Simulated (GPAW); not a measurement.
# Bands by layer and vacuum level of monolayer GaS, strain +2 %

Aim: the bands that angle-resolved photoemission would see on monolayer GaS, strain +2 %, and the vacuum level.

Method: DFT, PBEsol, PAW datasets of GPAW, plane waves, scalar-relativistic, in GPAW 26.7.0.

## 1. The structure

The cell holds 4 atoms: 2 S and 2 Ga. Its edges and angles: a = 3.657 Å, b = 3.657 Å, c = 19.650 Å, α = 90.0°, β = 90.0°, γ = 120.0°. It derives from GaS. How the cell was made: sheets cut from a layered crystal; 1 sheet; biaxial strain (%): 2. Regions: L1, 1 atom (1 S); L2, 1 atom (1 Ga); L3, 1 atom (1 Ga); rest, 1 atom (1 S). Vacuum lies along c.

Structure file:

```xyz
4
Lattice="3.6567 0.0000 0.0000 -1.8283 3.1668 0.0000 0.0000 0.0000 19.6500" Properties=species:S:1:pos:R:3
S     1.8284    1.0556   12.1500
Ga    0.0000    2.1112   11.0650
Ga    0.0000    2.1112    8.5850
S     1.8284    1.0556    7.5000
```

## 2. Relaxing the atoms

Levels and vacuum steps follow bond lengths, so the atoms are relaxed first.

run.py reads:

```python
import json
import numpy as np
from ase import Atoms
from ase.parallel import paropen
from gpaw import GPAW, PW, FermiDirac, Mixer, MixerDif, setup_paths
from ase.constraints import FixAtoms
from ase.optimize import BFGS

setup_paths.insert(0, '.')
atoms = Atoms(['S', 'Ga', 'Ga', 'S'],
              cell=[[3.6567, 0.0, 0.0], [-1.82835, 3.166795, 0.0], [0.0, 0.0, 19.65]],
              scaled_positions=[[0.666667, 0.333333, 0.618321], [0.333333, 0.666667, 0.563104], [0.333333, 0.666667, 0.436896], [0.666667, 0.333333, 0.381679]],
              pbc=(True, True, True))
params = dict(mode=PW(420),
              xc='PBEsol',
              kpts={'size': (6, 6, 1), 'gamma': True},
              occupations=FermiDirac(0.02),
              nbands=-8,
              maxiter=200,
              txt='gs.txt',
              mixer=Mixer(0.05, 8, 80))
atoms.calc = calc = GPAW(**params)
opt = BFGS(atoms, trajectory='relax.traj', logfile='relax.log')
done = opt.run(fmax=0.03, steps=45)
atoms.get_potential_energy()
ef = calc.get_fermi_level()
nk, ns = len(calc.get_ibz_k_points()), calc.get_number_of_spins()
out = dict(free=atoms.get_potential_energy(force_consistent=True), ef=ef, nel=calc.get_number_of_electrons(), cell=atoms.cell[:], frac=atoms.get_scaled_positions(wrap=False),
           eig=[[calc.get_eigenvalues(k, s) for k in range(nk)] for s in range(ns)], forces=atoms.get_forces(apply_constraint=False), done=bool(done))
out['v'] = calc.get_electrostatic_potential().mean(axis=(0, 1))
with paropen('out.json', 'w') as f:
    json.dump(out, f, default=lambda a: a.tolist())
```

The run is started by

```bash
$ gpaw-setup -f PBEsol S > setup.log
$ gpaw-setup -f PBEsol Ga > setup.log
$ OMP_NUM_THREADS=1 mpirun -n 2 gpaw python run.py > run.log
```

Numbers of over 12 decimals in the logs are rounded to 6 here.

The program printed:

```text
__  _  _
 | _ |_)|_||  |
 |__||  | ||/\| - 26.7.0

units:  Angstrom and eV
cores:  2
OpenMP: True

Versions:

Paths:
        _gpaw.cpython-312-x86_64-linux-gnu.so

Git-hashes:

OMP_NUM_THREADS: 1

Environment variables:
  GPAW_CPUPY:          False
  GPAW_DEBUG:          False
  GPAW_MPI_BACKEND:    cgpaw
  GPAW_MPI_OPTIONS:    None
  GPAW_NO_C_EXTENSION: False
  GPAW_NO_GPU_MPI:     False
  GPAW_TRACE:          False
  GPAW_USE_GPUS:       False

Input parameters:
  mode=PW(ecut=420.0),
  kpts=MonkhorstPack(size=(6, 6, 1), gamma=True),
  maxiter=200,
  mixer=Pulay(name='pulay', nmaxold=8, beta=0.05, weight=80, sigma=0.015, g_ss=None),
  nbands=-8,
  occupations=Occupations(name='fermi-dirac', width=0.02, fixmagmom=False),
  xc=XC(name='PBEsol')

Diagonalizing LCAO Hamiltonian
Converting LCAO to pw mode

           S
        Ga

        Ga

           S

Atoms  # Å, Bohr magnetons
|   | symbol |         x |        y |         z |    initial magnetic moments |
|---|--------|-----------|----------|-----------|-----------------------------|
| 0 |      S |  1.828352 | 1.055597 | 12.150008 | ( 0.0000,  0.0000,  0.0000) |
| 1 |     Ga | -0.000002 | 2.111198 | 11.064994 | ( 0.0000,  0.0000,  0.0000) |
| 2 |     Ga | -0.000002 | 2.111198 |  8.585006 | ( 0.0000,  0.0000,  0.0000) |
| 3 |      S |  1.828352 | 1.055597 |  7.499992 | ( 0.0000,  0.0000,  0.0000) |

Unit cell  # Å
| periodic |         x |        y |         z |   lengths |     angles |
|----------|-----------|----------|-----------|-----------|------------|
|      yes |  3.656700 | 0.000000 |  0.000000 |  3.656700 |  90.000000 |
|      yes | -1.828350 | 3.166795 |  0.000000 |  3.656700 |  90.000000 |
|      yes |  0.000000 | 0.000000 | 19.650000 | 19.650000 | 120.000001 |

Number of symmetries: 2
Symmetry operations  # r_c * U_cc + t_c -> r_c
|   | kind |            matrix            |
|---|------|------------------------------|
| 0 |  E   |  1, 0, 0,  0, 1, 0,  0, 0, 1 |
| 1 |  σ   |  1, 0, 0,  0, 1, 0,  0, 0,-1 |

BZ-sampling:
  Number of BZ points: 36
  Number of IBZ points: 20

  Monkhorst-Pack size: [6, 6, 1]
  Monkhorst-Pack shift: [0.083333, 0.083333, 0.0]

K-points  # in reciprocal-cell coordinates
|     |                                coordinates |     weight |
|-----|--------------------------------------------|------------|
|   0 | (  0.00000000,   0.00000000,   0.00000000) | 0.02777778 |
|   1 | (  0.00000000,   0.16666667,   0.00000000) | 0.05555556 |
|   2 | (  0.00000000,   0.33333333,   0.00000000) | 0.05555556 |
|   3 | (  0.00000000,   0.50000000,   0.00000000) | 0.02777778 |
|   4 | (  0.16666667,  -0.33333333,   0.00000000) | 0.05555556 |
|   5 | (  0.16666667,  -0.16666667,   0.00000000) | 0.05555556 |
|   6 | (  0.16666667,   0.00000000,   0.00000000) | 0.05555556 |
|   7 | (  0.16666667,   0.16666667,   0.00000000) | 0.05555556 |
|   8 | (  0.16666667,   0.33333333,   0.00000000) | 0.05555556 |
|   9 | (  0.16666667,   0.50000000,   0.00000000) | 0.05555556 |
| ... |                                            |            |
|  19 | (  0.50000000,   0.50000000,   0.00000000) | 0.02777778 |

Plane wave coefficients: 4500
Cutoff: 420.0 eV

Spin-components: 1 (collinear spins)
Bands:           17
Projectors:      20
Spin-degeneracy: 2
Datatype:        complex128

  Storage: CPU
  Wave functions: 23_984_960 bytes (11_992_480 per core)
  Projectors: 32_450_240 bytes (16_225_120 per core)

Parallelization:
  kpt:    2
  domain: 1
  band:   1

Density:
  Valence electrons: 18.0
  Components: 1
  Grid points: [18 18 96]
  Charge: 0.0  # |e|

Potential:
  Grid points: [18 18 96]

species:
  S:
    name:    Sulfur
    Z:       16.0
    valence: 6
    core:    10
    charge:  0.0  # [|e|]
    compensation charges:
      type: gauss
      rc: 0.24  # [Å]
      lmax: 2
    cutoffs:
      filter: 1.77  # [Å]
      core: 1.66  # [Å]
    projectors
    | kind |    occ | energy [eV] | rcut [Å] |
    |------|--------|-------------|----------|
    |   3s |  2.000 |     -17.192 |    0.974 |
    |   3p |  4.000 |      -6.978 |    0.979 |
    |    s |        |      10.020 |    0.974 |
    |    p |        |      20.234 |    0.979 |
    |    d |        |       0.000 |    0.900 |

    Using partial waves for S as LCAO basis

  Ga:
    name:    Gallium
    Z:       31.0
    valence: 3
    core:    28
    charge:  0.0  # [|e|]
    compensation charges:
      type: gauss
      rc: 0.37  # [Å]
      lmax: 2
    cutoffs:
      filter: 2.06  # [Å]
      core: 4.17  # [Å]
    projectors
    | kind |    occ | energy [eV] | rcut [Å] |
    |------|--------|-------------|----------|
    |   4s |  2.000 |      -8.959 |    1.164 |
    |   4p |  1.000 |      -2.572 |    1.164 |
    |    s |        |      18.252 |    1.164 |
    |    p |        |      24.640 |    1.164 |
    |    d |        |       0.000 |    1.164 |

    Using partial waves for Ga as LCAO basis

Reference energy: -127369.269447  # eV

eigensolver:
  PPCG
  Converge bands: occupied
  niter=2

density mixing:
  Pulay-Mixer
  Linear mixing parameters: 0.05
  Old densities: 8
  Fourier metric: weight=80, sigma=0.015

occupation numbers:
  Fermi-Dirac:
    width: 0.0200  # eV

poisson solver:
  ecut: 3360.0  # eV

xc functional:
  name: PBEsol with 2 nearest neighbor stencil

Initialization done in: 3.279 s

convergence criteria:
- Maximum [total energy] change in last 3 cyles: 0.0005 eV / valence electron
- Maximum integral of absolute [dens]ity change: 0.0001 electrons / valence electron
- Maximum integral of absolute [eigenst]ate change: 4e-08 eV^2 / valence electron
maximum number of iterations: 200

SCF iterations
|iter     |     time |      energy | eigst |  dens |
|---------|----------|-------------|-------|-------|
|iter:   1|          |  -18.257261 | -0.26 |       |
|iter:   2|          |  -18.198957 | -1.73 | -0.93 |
|iter:   3|          |  -17.968932 | -2.11 | -0.97 |
|iter:   4|          |  -17.942674 | -2.84 | -1.20 |
|iter:   5|          |  -17.917479 | -2.41 | -1.31 |
|iter:   6|          |  -17.928111 | -2.80 | -1.64 |
|iter:   7|          |  -17.911368 | -3.00 | -1.79 |
|iter:   8|          |  -17.911385 | -4.66 | -2.59 |
|iter:   9|          |  -17.911289c| -4.71 | -2.62 |
|iter:  10|          |  -17.911276c| -5.45 | -3.14 |
|iter:  11|          |  -17.911268c| -6.05 | -3.31 |
|iter:  12|          |  -17.911267c| -7.23 | -3.88 |
|iter:  13|          |  -17.911267c| -7.85c| -4.13c|

Converged in 13 steps
SCF loop duration: 15.397 s (1.184 s/step)
Energy contributions relative to reference atoms: (reference = -127369.269447)

Energy contributions:
[...]
|iter:   1|          |  -18.121353 | -1.58 |       |
|iter:   2|          |  -18.069743 | -3.18 | -1.51 |
|iter:   3|          |  -17.955982 | -2.21 | -1.60 |
|iter:   4|          |  -17.946741 | -3.73 | -2.03 |
|iter:   5|          |  -17.921739 | -2.95 | -2.20 |
|iter:   6|          |  -17.920514 | -3.53 | -2.24 |
|iter:   7|          |  -17.918510c| -4.24 | -2.77 |
[...]
|iter:  12|          |  -17.918415c| -7.84c| -4.46c|

Converged in 12 steps
SCF loop duration: 12.771 s (1.064 s/step)
Energy contributions relative to reference atoms: (reference = -127369.269447)

Energy contributions:
  Kinetic:          32.106452
  Coulomb:         -29.617311
  Zero:              0.124153
  External:          0.000000
  Xc:              -20.531709
  Entropy:          -0.000000
  Spinorbit:         0.000000
  ----------------------------
  Free energy:     -17.918415
  Extrapolated:    -17.918415

dipole moment: (-0.888371, 0.512846, -0.000256)  # |e|*Ang

Fermi level: -1.878
Eigenvalues  # (at kpt = [0.000, 0.000, 0.000])
| band index |      eig [eV] | occ [0-2] |
|------------|---------------|-----------|
[...]
Gap: 2.124 eV
Transition (v -> c):
  (s=0, k=1, n=8, [0.00, 0.17, 0.00]) -> (s=0, k=0, n=9, [0.00, 0.00, 0.00])
Direct/indirect transitions are different
Direct gap: 2.234 eV
Transition at: (s=0, k=0, n=8, [0.00, 0.00, 0.00])

Forces  # eV/Ang
|        x |        y |        z |
|----------|----------|----------|
|  0.00005 | -0.00003 |  0.03673 |  # S    0
| -0.00003 |  0.00002 | -0.06989 |  # Ga   1
| -0.00003 |  0.00002 |  0.06989 |  # Ga   2
|  0.00005 | -0.00003 | -0.03673 |  # S    3

Force computation time: 0.120  # s

           S
        Ga

        Ga

           S

Atoms  # Å, Bohr magnetons
|   | symbol |        x |        y |         z |    initial magnetic moments |
|---|--------|----------|----------|-----------|-----------------------------|
| 0 |      S | 1.828349 | 1.055599 | 12.114930 | ( 0.0000,  0.0000,  0.0000) |
| 1 |     Ga | 0.000001 | 2.111196 | 11.050595 | ( 0.0000,  0.0000,  0.0000) |
| 2 |     Ga | 0.000001 | 2.111196 |  8.599405 | ( 0.0000,  0.0000,  0.0000) |
| 3 |      S | 1.828349 | 1.055599 |  7.535070 | ( 0.0000,  0.0000,  0.0000) |

Unit cell  # Å
| periodic |         x |        y |         z |   lengths |     angles |
|----------|-----------|----------|-----------|-----------|------------|
|      yes |  3.656700 | 0.000000 |  0.000000 |  3.656700 |  90.000000 |
|      yes | -1.828350 | 3.166795 |  0.000000 |  3.656700 |  90.000000 |
|      yes |  0.000000 | 0.000000 | 19.650000 | 19.650000 | 120.000001 |

Initialization done in: 0.324 s

convergence criteria:
- Maximum [total energy] change in last 3 cyles: 0.0005 eV / valence electron
- Maximum integral of absolute [dens]ity change: 0.0001 electrons / valence electron
- Maximum integral of absolute [eigenst]ate change: 4e-08 eV^2 / valence electron
maximum number of iterations: 200

SCF iterations
|iter     |     time |      energy | eigst |  dens |
|---------|----------|-------------|-------|-------|
|iter:   1|          |  -17.918838c| -4.42 |       |
[...]
|iter:   5|          |  -17.918566c| -5.75 | -3.48 |
|iter:   6|          |  -17.918562c| -6.12 | -3.65 |
|iter:   7|          |  -17.918561c| -7.29 | -3.92 |
|iter:   8|          |  -17.918560c| -7.31 | -4.09c|
|iter:   9|          |  -17.918560c| -7.91c| -4.84c|

Converged in 9 steps
SCF loop duration: 9.764 s (1.085 s/step)
Energy contributions relative to reference atoms: (reference = -127369.269447)

Energy contributions:
  Kinetic:          31.844298
  Coulomb:         -29.399736
  Zero:              0.124428
  External:          0.000000
  Xc:              -20.487551
  Entropy:          -0.000000
  Spinorbit:         0.000000
  ----------------------------
  Free energy:     -17.918560
  Extrapolated:    -17.918560

dipole moment: (-0.887626, 0.512424, -0.000221)  # |e|*Ang

Fermi level: -1.878
Eigenvalues  # (at kpt = [0.000, 0.000, 0.000])
| band index |      eig [eV] | occ [0-2] |
|------------|---------------|-----------|
[...]
Gap: 2.135 eV
Transition (v -> c):
  (s=0, k=1, n=8, [0.00, 0.17, 0.00]) -> (s=0, k=0, n=9, [0.00, 0.00, 0.00])
Direct/indirect transitions are different
Direct gap: 2.243 eV
Transition at: (s=0, k=0, n=8, [0.00, 0.00, 0.00])

Forces  # eV/Ang
|        x |        y |        z |
|----------|----------|----------|
|  0.00003 | -0.00002 |  0.00572 |  # S    0
| -0.00001 |  0.00001 | -0.03777 |  # Ga   1
| -0.00001 |  0.00001 |  0.03777 |  # Ga   2
|  0.00003 | -0.00002 | -0.00572 |  # S    3

Force computation time: 0.146  # s

           S
        Ga

        Ga

           S

Atoms  # Å, Bohr magnetons
|   | symbol |        x |        y |         z |    initial magnetic moments |
|---|--------|----------|----------|-----------|-----------------------------|
| 0 |      S | 1.828350 | 1.055599 | 12.114233 | ( 0.0000,  0.0000,  0.0000) |
| 1 |     Ga | 0.000000 | 2.111196 | 11.048896 | ( 0.0000,  0.0000,  0.0000) |
| 2 |     Ga | 0.000000 | 2.111196 |  8.601104 | ( 0.0000,  0.0000,  0.0000) |
| 3 |      S | 1.828350 | 1.055599 |  7.535767 | ( 0.0000,  0.0000,  0.0000) |

Unit cell  # Å
| periodic |         x |        y |         z |   lengths |     angles |
|----------|-----------|----------|-----------|-----------|------------|
|      yes |  3.656700 | 0.000000 |  0.000000 |  3.656700 |  90.000000 |
|      yes | -1.828350 | 3.166795 |  0.000000 |  3.656700 |  90.000000 |
|      yes |  0.000000 | 0.000000 | 19.650000 | 19.650000 | 120.000001 |

Initialization done in: 0.308 s

convergence criteria:
- Maximum [total energy] change in last 3 cyles: 0.0005 eV / valence electron
- Maximum integral of absolute [dens]ity change: 0.0001 electrons / valence electron
- Maximum integral of absolute [eigenst]ate change: 4e-08 eV^2 / valence electron
maximum number of iterations: 200

SCF iterations
|iter     |     time |      energy | eigst |  dens |
|---------|----------|-------------|-------|-------|
|iter:   1|          |  -17.918686c| -5.04 |       |
|iter:   2|          |  -17.918669c| -6.66 | -3.25 |
|iter:   3|          |  -17.918640c| -5.73 | -3.35 |
|iter:   4|          |  -17.918640c| -7.28 | -3.65 |
|iter:   5|          |  -17.918636c| -6.97 | -3.67 |
|iter:   6|          |  -17.918635c| -6.83 | -3.82 |
|iter:   7|          |  -17.918635c| -7.93c| -4.19c|

Converged in 7 steps
SCF loop duration: 8.206 s (1.172 s/step)
Energy contributions relative to reference atoms: (reference = -127369.269447)

Energy contributions:
  Kinetic:          31.891132
  Coulomb:         -29.442255
  Zero:              0.124527
  External:          0.000000
  Xc:              -20.492039
  Entropy:          -0.000000
  Spinorbit:         0.000000
  ----------------------------
  Free energy:     -17.918635
  Extrapolated:    -17.918635

dipole moment: (-0.887231, 0.512142, -0.000476)  # |e|*Ang

Fermi level: -1.878
Eigenvalues  # (at kpt = [0.000, 0.000, 0.000])
| band index |      eig [eV] | occ [0-2] |
|------------|---------------|-----------|
[...]
|          9 |        -0.263 |     0.000 |
|         10 |         0.780 |     0.000 |
|         11 |         2.622 |     0.000 |
|         12 |         2.622 |     0.000 |
|         13 |         3.401 |     0.000 |
|         14 |         3.486 |     0.000 |
|         15 |         3.859 |     0.000 |
|         16 |         4.480 |     0.000 |

Gap: 2.142 eV
Transition (v -> c):
  (s=0, k=1, n=8, [0.00, 0.17, 0.00]) -> (s=0, k=0, n=9, [0.00, 0.00, 0.00])
Direct/indirect transitions are different
Direct gap: 2.249 eV
Transition at: (s=0, k=0, n=8, [0.00, 0.00, 0.00])

Forces  # eV/Ang
|        x |       y |        z |
|----------|---------|----------|
| -0.00009 | 0.00005 | -0.00439 |  # S    0
|  0.00000 | 0.00000 | -0.00679 |  # Ga   1
|  0.00000 | 0.00000 |  0.00679 |  # Ga   2
| -0.00009 | 0.00005 |  0.00439 |  # S    3

Force computation time: 0.133  # s
```

Wall time 76 s (2 MPI ranks of Intel Xeon at 2.80GHz (Skylake/Cascade Lake), shared host); 2.5 min of CPU time.

Relaxation path:

```tsv
step	energy less that of the first step (eV)	largest force (eV/Å)
1	0.0000	0.1764
2	-0.0009	0.1774
3	0.0204	0.4378
4	-0.0071	0.0699
5	-0.0073	0.0378
6	-0.0074	0.0068
```

The atoms that moved most (Å):

```tsv
atom	dx	dy	dz	length
S1	0.000	0.000	-0.036	0.036
S4	0.000	0.000	0.036	0.036
Ga2	0.000	0.000	-0.016	0.016
Ga3	0.000	0.000	0.016	0.016
```

Final coordinates:

```xyz
4
Lattice="3.6567 0.0000 0.0000 -1.8283 3.1668 0.0000 0.0000 0.0000 19.6500" Properties=species:S:1:pos:R:3
S     1.8283    1.0556   12.1142
Ga    0.0000    2.1112   11.0489
Ga    0.0000    2.1112    8.6011
S     1.8283    1.0556    7.5358
```

A gap read on the k-mesh alone can miss the band edges.

This step gave:

| Quantity | Value |
| --- | --- |
| free energy | -17.92 eV |
| Fermi energy | -1.878 eV |
| gap on the k-mesh | 2.142 eV |
| ionisation potential, upper face | 6.203 eV |
| upper vacuum level less the lowest empty level (Kohn–Sham affinity) | 4.061 eV |
| ionisation potential, lower face | 6.203 eV |

The relaxation ends 1.8 meV an atom lower, with a reported largest force of 0.0068 eV/Å.

[end of part 1 of 2]

[Logs are printed without paths, hosts, clocks, repeated set-up lines and the standing remarks that a program may print on its own settings, such as how far it seeks lower states.]

[Hosts, paths, dates, database ids (printed as entryN), source tags and the programs' standing remarks are cut or masked in the printed files.]

[Maps of the electrostatic potential energy from the unnamed code leave out the sawtooth potential of an applied field or a dipole correction, so their vacuum need not be flat; work functions include it.]
